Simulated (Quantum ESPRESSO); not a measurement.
## Magnetic state of CaIrO3 from several starts

Does CaIrO3 prefer parallel or opposed moments?

Method: PBE with U = 2 eV on Ir d (ortho-atomic projectors); plane waves with GBRV 1.5 PBE potentials, no spin-orbit coupling, in Quantum ESPRESSO 7.5.

## 1. Set-up

The structure is orthorhombic, space group Cmcm (No. 63). The conventional cell has a = 3.147 Å, b = 9.869 Å, c = 7.302 Å, α = 90.00°, β = 90.00°, γ = 90.00°. Ca has 8 O at 2.33 to 2.51 Å nearest. Nearest to Ir lie 6 O at 1.97 to 2.05 Å. O has 2 Ir at 1.97 Å and 2 Ca at 2.33 Å nearest. Nearest to O lie 2 Ir at 2.05 Å and 3 Ca at 2.46 to 2.51 Å. Farther neighbours and most contacts between anions are not listed.

The cell comes from the Crystallography Open Database.

## 2. Run 1, typed as ferro ++

The signs are those of the starting moments on the seeded atoms, the atoms that are given a moment.

File pw.in:

```
&CONTROL
  calculation = 'scf'
  prefix = 'pwscf'
  outdir = './tmp'
  pseudo_dir = './pseudo'
  disk_io = 'nowf'
/
&SYSTEM
  ibrav = 0
  celldm(1) = 8
  nat = 10
  ntyp = 3
  ecutwfc = 40
  ecutrho = 280
  nbnd = 58
  occupations = 'smearing'
  smearing = 'fd'
  degauss = 0.00146997
  nspin = 2
  starting_magnetization(1) = 0
  starting_magnetization(2) = 0.0667
  starting_magnetization(3) = 0
/
&ELECTRONS
  conv_thr = 2d-08
  electron_maxstep = 150
  mixing_beta = 0.3
/
ATOMIC_SPECIES
Ca     40.0780 ca_pbe_v1.uspp.F.UPF
Ir    192.2170 ir_pbe_v1.2.uspp.F.UPF
O      15.9990 o_pbe_v1.2.uspp.F.UPF
CELL_PARAMETERS alat
   0.3716382639842   -1.1656066952457    0.0000000000000
   0.3716382639842    1.1656066952457    0.0000000000000
   0.0000000000000    0.0000000000000    1.7248238986756
ATOMIC_POSITIONS crystal
Ca      0.2498000000    0.7502000000    0.2500000000
Ca      0.7502000000    0.2498000000    0.7500000000
Ir      0.0000000000    0.0000000000    0.0000000000
Ir      0.0000000000    0.0000000000    0.5000000000
O       0.9244000000    0.0756000000    0.2500000000
O       0.0756000000    0.9244000000    0.7500000000
O       0.6276000000    0.3724000000    0.4495000000
O       0.3724000000    0.6276000000    0.9495000000
O       0.3724000000    0.6276000000    0.5505000000
O       0.6276000000    0.3724000000    0.0505000000
K_POINTS automatic
8 8 4 0 0 0
HUBBARD {ortho-atomic}
U Ir-5d 2.0000
```

Launch:

```bash
$ OMP_NUM_THREADS=1 mpirun -n 8 pw.x -nk 8 -in pw.in > pw.out
```

What it wrote:

```text
Program PWSCF v.7.5 starts

     Message from routine setup:
     using ibrav=0 with symmetry is DISCOURAGED, use correct ibrav instead

     K-points division:     npool     =       8
     Subspace diagonalization in iterative solution of the eigenvalue problem:

     G-vector sticks info
     --------------------
     sticks:   dense  smooth     PW     G-vecs:    dense   smooth      PW
     Sum        1231     695    243                60459    26085    5227

     Using Slab Decomposition

     bravais-lattice index     =            0
     lattice parameter (alat)  =       8.0000  a.u.
     unit-cell volume          =     765.0982 (a.u.)^3
     number of atoms/cell      =           10
     number of atomic types    =            3
     number of electrons       =        86.00
     number of Kohn-Sham states=           58
     kinetic-energy cutoff     =      40.0000  Ry
     charge density cutoff     =     280.0000  Ry
     scf convergence threshold =      2.0E-08
     mixing beta               =       0.3000
     number of iterations used =            8  plain     mixing
     Exchange-correlation= SLA  PW   PBE  PBE
                           (   1   4   3   4   0   0   0)
     Hubbard projectors: ortho-atomic
     Hubbard parameters of DFT+U (Dudarev formulation) in eV:
     U(Ir-5d) =  2.0000

     Internal variables: lda_plus_u =T, lda_plus_u_kind = 0

     Internal variables: orbital_resolved =F, hub_pot_fix =F, apply_U = F

     celldm(1)=   8.000000  celldm(2)=   0.000000  celldm(3)=   0.000000
     celldm(4)=   0.000000  celldm(5)=   0.000000  celldm(6)=   0.000000

     crystal axes: (cart. coord. in units of alat)
               a(1) = (   0.371638  -1.165607   0.000000 )
               a(2) = (   0.371638   1.165607   0.000000 )
               a(3) = (   0.000000   0.000000   1.724824 )

     reciprocal axes: (cart. coord. in units 2 pi/alat)
               b(1) = (  1.345394 -0.428961  0.000000 )
               b(2) = (  1.345394  0.428961 -0.000000 )
               b(3) = ( -0.000000  0.000000  0.579769 )

     PseudoPot. # 1 for Ca read from file:
     ca_pbe_v1.uspp.F.UPF
     Pseudo is Ultrasoft + core correction, Zval = 10.0
     Generated by new atomic code, or converted to UPF format
     Using radial grid of  845 points,  6 beta functions with:
                l(1) =   0
                l(2) =   0
                l(3) =   1
                l(4) =   1
                l(5) =   2
                l(6) =   2
     Q(r) pseudized with  8 coefficients,  rinner =    1.500   1.500   1.500
                                                       1.500   1.500

     PseudoPot. # 2 for Ir read from file:
     ir_pbe_v1.2.uspp.F.UPF
     Pseudo is Ultrasoft + core correction, Zval = 15.0
     Generated by new atomic code, or converted to UPF format
     Using radial grid of  983 points,  7 beta functions with:
                l(1) =   0
                l(2) =   0
                l(3) =   1
                l(4) =   1
                l(5) =   1
                l(6) =   2
                l(7) =   2
     Q(r) pseudized with  8 coefficients,  rinner =    1.400   1.400   1.400
                                                       1.400   1.400

     PseudoPot. # 3 for O  read from file:
     o_pbe_v1.2.uspp.F.UPF
     Pseudo is Ultrasoft + core correction, Zval =  6.0
     Generated by new atomic code, or converted to UPF format
     Using radial grid of  737 points,  5 beta functions with:
                l(1) =   0
                l(2) =   0
                l(3) =   1
                l(4) =   1
                l(5) =   2
     Q(r) pseudized with  8 coefficients,  rinner =    0.900   0.900   0.900
                                                       0.900   0.900

     atomic species   valence    mass     pseudopotential
     Ca               10.00    40.07800     Ca( 1.00)
     Ir               15.00   192.21700     Ir( 1.00)
     O                 6.00    15.99900     O ( 1.00)

     Starting magnetic structure
     atomic species   magnetization
     Ca              0.000
     Ir              0.067
     O               0.000

      8 Sym. Ops., with inversion, found ( 4 have fractional translation)

   Cartesian axes

     site n.     atom                  positions (alat units)
         1        Ca     tau(   1) = (   0.3716383   0.5832696   0.4312060  )
         2        Ca     tau(   2) = (   0.3716383  -0.5832696   1.2936179  )
         3        Ir     tau(   3) = (   0.0000000   0.0000000   0.0000000  )
         4        Ir     tau(   4) = (   0.0000000   0.0000000   0.8624119  )
         5        O      tau(   5) = (   0.3716383  -0.9893670   0.4312060  )
         6        O      tau(   6) = (   0.3716383   0.9893670   1.2936179  )
         7        O      tau(   7) = (   0.3716383  -0.2974628   0.7753083  )
         8        O      tau(   8) = (   0.3716383   0.2974628   1.6377203  )
         9        O      tau(   9) = (   0.3716383   0.2974628   0.9495156  )
        10        O      tau(  10) = (   0.3716383  -0.2974628   0.0871036  )

     number of k points=    63  Fermi-Dirac smearing, width (Ry)=  0.0015
                       cart. coord. in units 2pi/alat
        k(    1) = (   0.0000000   0.0000000   0.0000000), wk =   0.0039062
        k(    2) = (   0.0000000   0.0000000   0.1449423), wk =   0.0078125
        k(    3) = (   0.0000000   0.0000000  -0.2898847), wk =   0.0039062
        k(    4) = (   0.1681743   0.0536201   0.0000000), wk =   0.0156250
        k(    5) = (   0.1681743   0.0536201   0.1449423), wk =   0.0312500
        [... 58 further k-points ...]

     Dense  grid:    60459 G-vectors     FFT dimensions: (  54,  54,  80)

     Smooth grid:    26085 G-vectors     FFT dimensions: (  40,  40,  60)

     Check: negative core charge=   -0.000002
     Generating pointlists ...
     new r_m :   0.2274 (alat units)  1.8189 (a.u.) for type    1
     new r_m :   0.1922 (alat units)  1.5372 (a.u.) for type    2
     new r_m :   0.1922 (alat units)  1.5372 (a.u.) for type    3

     Initial potential from superposition of free atoms

     starting charge      84.9890, renormalised to      86.0000

     negative rho (up, down):  3.933E-01 3.439E-01

     STARTING HUBBARD OCCUPATIONS:

     =================== HUBBARD OCCUPATIONS ===================
     ------------------------ ATOM    3 ------------------------
     Tr[ns(  3)] (up, down, total) =   5.00000  3.50000  8.50000
     Atomic magnetic moment for atom   3 =   1.50000
     [... lines left out ...]
     ------------------------ ATOM    4 ------------------------
     Tr[ns(  4)] (up, down, total) =   5.00000  3.50000  8.50000
     Atomic magnetic moment for atom   4 =   1.50000
     [... lines left out ...]
     Number of occupied Hubbard levels =   17.0000

     Atomic wfc used for Hubbard projectors are orthogonalized

     Starting wfcs are   68 randomized atomic wfcs

     Self-consistent Calculation

     iteration #  1     ecut=    40.00 Ry     beta= 0.30
     Davidson diagonalization with overlap
     ethr =  1.00E-02,  avg # of iterations =  2.0

     =================== HUBBARD OCCUPATIONS ===================
     ------------------------ ATOM    3 ------------------------
     Tr[ns(  3)] (up, down, total) =   3.38472  2.40129  5.78601
     Atomic magnetic moment for atom   3 =   0.98343
     [... lines left out ...]
     ------------------------ ATOM    4 ------------------------
     Tr[ns(  4)] (up, down, total) =   3.38472  2.40129  5.78601
     Atomic magnetic moment for atom   4 =   0.98343
     [... lines left out ...]
     Number of occupied Hubbard levels =   11.5720

     negative rho (up, down):  3.626E-01 3.106E-01

     total energy              =    -706.11225117 Ry
     estimated scf accuracy    <       5.94980736 Ry

     total magnetization       =     2.00 Bohr mag/cell
     absolute magnetization    =     2.30 Bohr mag/cell

     iteration #  2     ecut=    40.00 Ry     beta= 0.30
     Davidson diagonalization with overlap
     ethr =  6.92E-03,  avg # of iterations =  2.0

     negative rho (up, down):  3.584E-01 3.082E-01

     total energy              =    -707.29301970 Ry
     estimated scf accuracy    <       0.29380265 Ry

     total magnetization       =     1.97 Bohr mag/cell
     absolute magnetization    =     2.13 Bohr mag/cell

     iteration #  3     ecut=    40.00 Ry     beta= 0.30
     Davidson diagonalization with overlap
     ethr =  3.42E-04,  avg # of iterations =  2.1

     negative rho (up, down):  3.488E-01 3.007E-01

     total energy              =    -707.32810097 Ry
     estimated scf accuracy    <       0.07819898 Ry

     total magnetization       =     1.88 Bohr mag/cell
     absolute magnetization    =     2.05 Bohr mag/cell

     [... further iterations left out ...]

     iteration # 11     ecut=    40.00 Ry     beta= 0.30
     Davidson diagonalization with overlap
     ethr =  1.19E-08,  avg # of iterations =  2.0

     negative rho (up, down):  3.440E-01 2.979E-01

     total energy              =    -707.34080793 Ry
     estimated scf accuracy    <       0.00000047 Ry

     total magnetization       =     2.00 Bohr mag/cell
     absolute magnetization    =     2.16 Bohr mag/cell

     iteration # 12     ecut=    40.00 Ry     beta= 0.30
     Davidson diagonalization with overlap
     ethr =  5.47E-10,  avg # of iterations =  4.2

     negative rho (up, down):  3.440E-01 2.979E-01

     total energy              =    -707.34080825 Ry
     estimated scf accuracy    <       0.00000020 Ry

     total magnetization       =     2.00 Bohr mag/cell
     absolute magnetization    =     2.16 Bohr mag/cell

     iteration # 13     ecut=    40.00 Ry     beta= 0.30
     Davidson diagonalization with overlap
     ethr =  2.34E-10,  avg # of iterations =  2.0

     negative rho (up, down):  3.440E-01 2.979E-01

     total energy              =    -707.34080837 Ry
     estimated scf accuracy    <       0.00000002 Ry

     total magnetization       =     2.00 Bohr mag/cell
     absolute magnetization    =     2.16 Bohr mag/cell

     iteration # 14     ecut=    40.00 Ry     beta= 0.30
     Davidson diagonalization with overlap
     ethr =  2.82E-11,  avg # of iterations =  2.3

     negative rho (up, down):  3.440E-01 2.979E-01

     Magnetic moment per site  (integrated on atomic sphere of radius R)
     atom   1 (R=0.227)  charge=  7.6072  magn=  0.0053
     atom   2 (R=0.227)  charge=  7.6072  magn=  0.0053
     atom   3 (R=0.192)  charge=  9.6322  magn=  0.4333
     atom   4 (R=0.192)  charge=  9.6322  magn=  0.4333
     atom   5 (R=0.192)  charge=  5.4739  magn=  0.1680
     atom   6 (R=0.192)  charge=  5.4739  magn=  0.1680
     atom   7 (R=0.192)  charge=  5.4135  magn=  0.0870
     atom   8 (R=0.192)  charge=  5.4135  magn=  0.0870
     atom   9 (R=0.192)  charge=  5.4135  magn=  0.0870
     atom  10 (R=0.192)  charge=  5.4135  magn=  0.0870

     End of self-consistent calculation

     =================== HUBBARD OCCUPATIONS ===================
     ------------------------ ATOM    3 ------------------------
     Tr[ns(  3)] (up, down, total) =   3.87232  3.30166  7.17398
     Atomic magnetic moment for atom   3 =   0.57067
     [... lines left out ...]
     ------------------------ ATOM    4 ------------------------
     Tr[ns(  4)] (up, down, total) =   3.87232  3.30166  7.17398
     Atomic magnetic moment for atom   4 =   0.57067
     [... lines left out ...]
     Number of occupied Hubbard levels =   14.3480

     Number of k-points >= 100: set verbosity='high' to print the bands.

     the Fermi energy is    12.4102 ev

!    total energy              =    -707.34080842 Ry
     estimated scf accuracy    <          7.7E-09 Ry
     smearing contrib. (-TS)   =      -0.00026924 Ry
     internal energy E=F+TS    =    -707.34053918 Ry

     The total energy is F=E-TS. E is the sum of the following terms:
     one-electron contribution =    -148.70065847 Ry
     hartree contribution      =     129.67478352 Ry
     xc contribution           =    -168.67532735 Ry
     ewald contribution        =    -519.85096461 Ry
     Hubbard energy            =       0.21162773 Ry

     total magnetization       =     2.00 Bohr mag/cell
     absolute magnetization    =     2.16 Bohr mag/cell

     convergence has been achieved in  14 iterations

=------------------------------------------------------------------------------=
   JOB DONE.
=------------------------------------------------------------------------------=
```

Elapsed: 3.2 min, on 8 MPI ranks of Arm Neoverse N1, shared host; peak memory 1.6 GiB; 25 min of CPU time.

Spin moment in the atom's sphere by atom:

```tsv
atom	spin moment in the atom's sphere (μB)
Ca1	0.005
Ca2	0.005
Ir3	0.433
Ir4	0.433
O5	0.168
O6	0.168
O7	0.087
O8	0.087
O9	0.087
O10	0.087
```

Read from the output:

```
smearing term TS       : 0.003663 eV
magnetization          : 2 μB
absolute magnetization : 2.163 μB
final state            : ferromagnetic
```

(Part 1 of 3 ends here.)

[Logs and program files are shortened in this print: banners, set-up blocks, solver, clock and traceback lines can be left out without a mark of their own.]

[Logs are printed without paths, hosts, clocks, repeated set-up lines and the standing remarks that a program may print on its own settings, such as how far it seeks lower states.]

[Hosts, paths, dates, database ids (printed as entryN), source tags and the programs' standing remarks are cut or masked in the printed files.]

[Where a cell is said to come from a database of computed structures, the database is the Materials Project.]
